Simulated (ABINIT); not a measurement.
# GaAs: vibrational entropy S against temperature, fitted and tested on a withheld row

System: GaAs, 1 Ga and 1 As in the cell, space group F-43m. Cell as run: a = 3.909, b = 3.909, c = 3.909 Å, angles 60.0, 60.0, 60.0°, 2 atoms. From the study “GaAs (F-43m): the gap against temperature”.

Method: DFT LDA, scalar-relativistic, plane waves, HGH norm-conserving pseudopotentials (ABINIT 10.8.3). Settings shared by all rows: cutoff 20 Ha, 12×12×12 k-mesh, nonlocal form spherical harmonics, fixed occupations, 4×4×4 q-mesh, DOS mesh 14×14×14. Electron-phonon coupling alone, on the mass shell and without the expansion of the lattice, changes the 1.03 eV Kohn-Sham gap of GaAs (F-43m) by -29 meV at 0 K and by -85 meV at 300 K, in the last sum; the other sums gave -31, -27 and -27 meV at 0 K. These are harmonic frequencies at zero temperature: anharmonic shifts and linewidths and thermal expansion are left out. The HGH files keep few electrons and have no core correction, which is cheap but rough for As and Ga.

Harmonic thermodynamic functions per atom, summed over the density of states scaled to three modes an atom; melting is ignored.

Computed values, one withheld:

| temperature (K) | vibrational entropy S (J/mol-atom/K) |
| --- | --- |
| 0 | 0.00 |
| 50 | 3.30 |
| 100 | 10.42 |
| 200 | 23.03 |
| 300 | 32.07 |
| 400 | ? |
| 500 | 44.22 |
| 600 | 48.67 |
| 700 | 52.45 |
| 800 | 55.74 |
| 900 | 58.65 |
| 1000 | 61.26 |

Q: What vibrational entropy S should the row at temperature = 400 K hold? Fit a suitable law to the other rows.

**Law.** At high temperature the harmonic entropy is S = 3R [ln(T/θ₀) + 1] + b/T², with kθ₀ the geometric mean of ħω, so S − 3R ln T is a straight line in 1/T² (3R = 24.943 J/(mol K), T in K). Only rows from 300 K up are used. In symbols, S − 3R ln T = c0 + c1 (10⁴/T²), with vibrational entropy S in J/mol-atom/K.

**Fit.** Least squares on 7 rows: the means are 0.0338953 for 10⁴/T² and -110.844 for S − 3R ln T; the sums about the means are Sxx = 0.00758787 and Sxy = 0.0631499. So c1 = Sxy/Sxx = 8.3225 and c0 = -110.844 − c1 × 0.0338953 = -111.126.

| temperature (K) | 10⁴/T² | S − 3R ln T | computed | fit | computed − fit |
| --- | --- | --- | --- | --- | --- |
| 300 | 0.11111 | -110.2017 | 32.07 | 32.070 | 0.000 |
| 500 | 0.04 | -110.7935 | 44.22 | 44.220 | 0.000 |
| 600 | 0.027778 | -110.8912 | 48.67 | 48.666 | 0.004 |
| 700 | 0.020408 | -110.9562 | 52.45 | 52.450 | 0.000 |
| 800 | 0.015625 | -110.9969 | 55.74 | 55.741 | -0.001 |
| 900 | 0.012346 | -111.0249 | 58.65 | 58.652 | -0.002 |
| 1000 | 0.01 | -111.0429 | 61.26 | 61.260 | 0.000 |

The intercept is 3R (1 − ln θ₀), so θ₀ = exp(1 − c0/3R) = 234 K, or 163 cm⁻¹.

**Prediction.** At temperature = 400 K, 10⁴/T² = 0.0625, the fit gives S − 3R ln T = -110.6058, so the law predicts 38.842 J/mol-atom/K. The computed value is 38.85 J/mol-atom/K, 0.008 above the prediction (under 0.1 % of it). The row lies between fitted rows, so this is an interpolation.

Wall times in the study that this comes from, which may hold more runs than are used here (ABINIT, LDA, GaAs, 2 atoms, k-mesh 12×12×12, cutoff 20 Ha), on shared hosts:

| run | q-mesh | hardware | wall time |
| --- | --- | --- | --- |
| single point | – | 16 MPI ranks of Arm Neoverse V2 | 1.6 s |
| phonons by linear response | 4×4×4 | 16 MPI ranks of Arm Neoverse V2 | 6.9 min |
| phonon density of states | 4×4×4 | 1 thread of Arm Neoverse V2 | 2.4 s |

Each time is that of one step. Some steps read the files of earlier runs, which need not all be listed here.

[Hosts, paths, dates, database ids (printed as entryN), source tags and the programs' standing remarks are cut or masked in the printed files.]
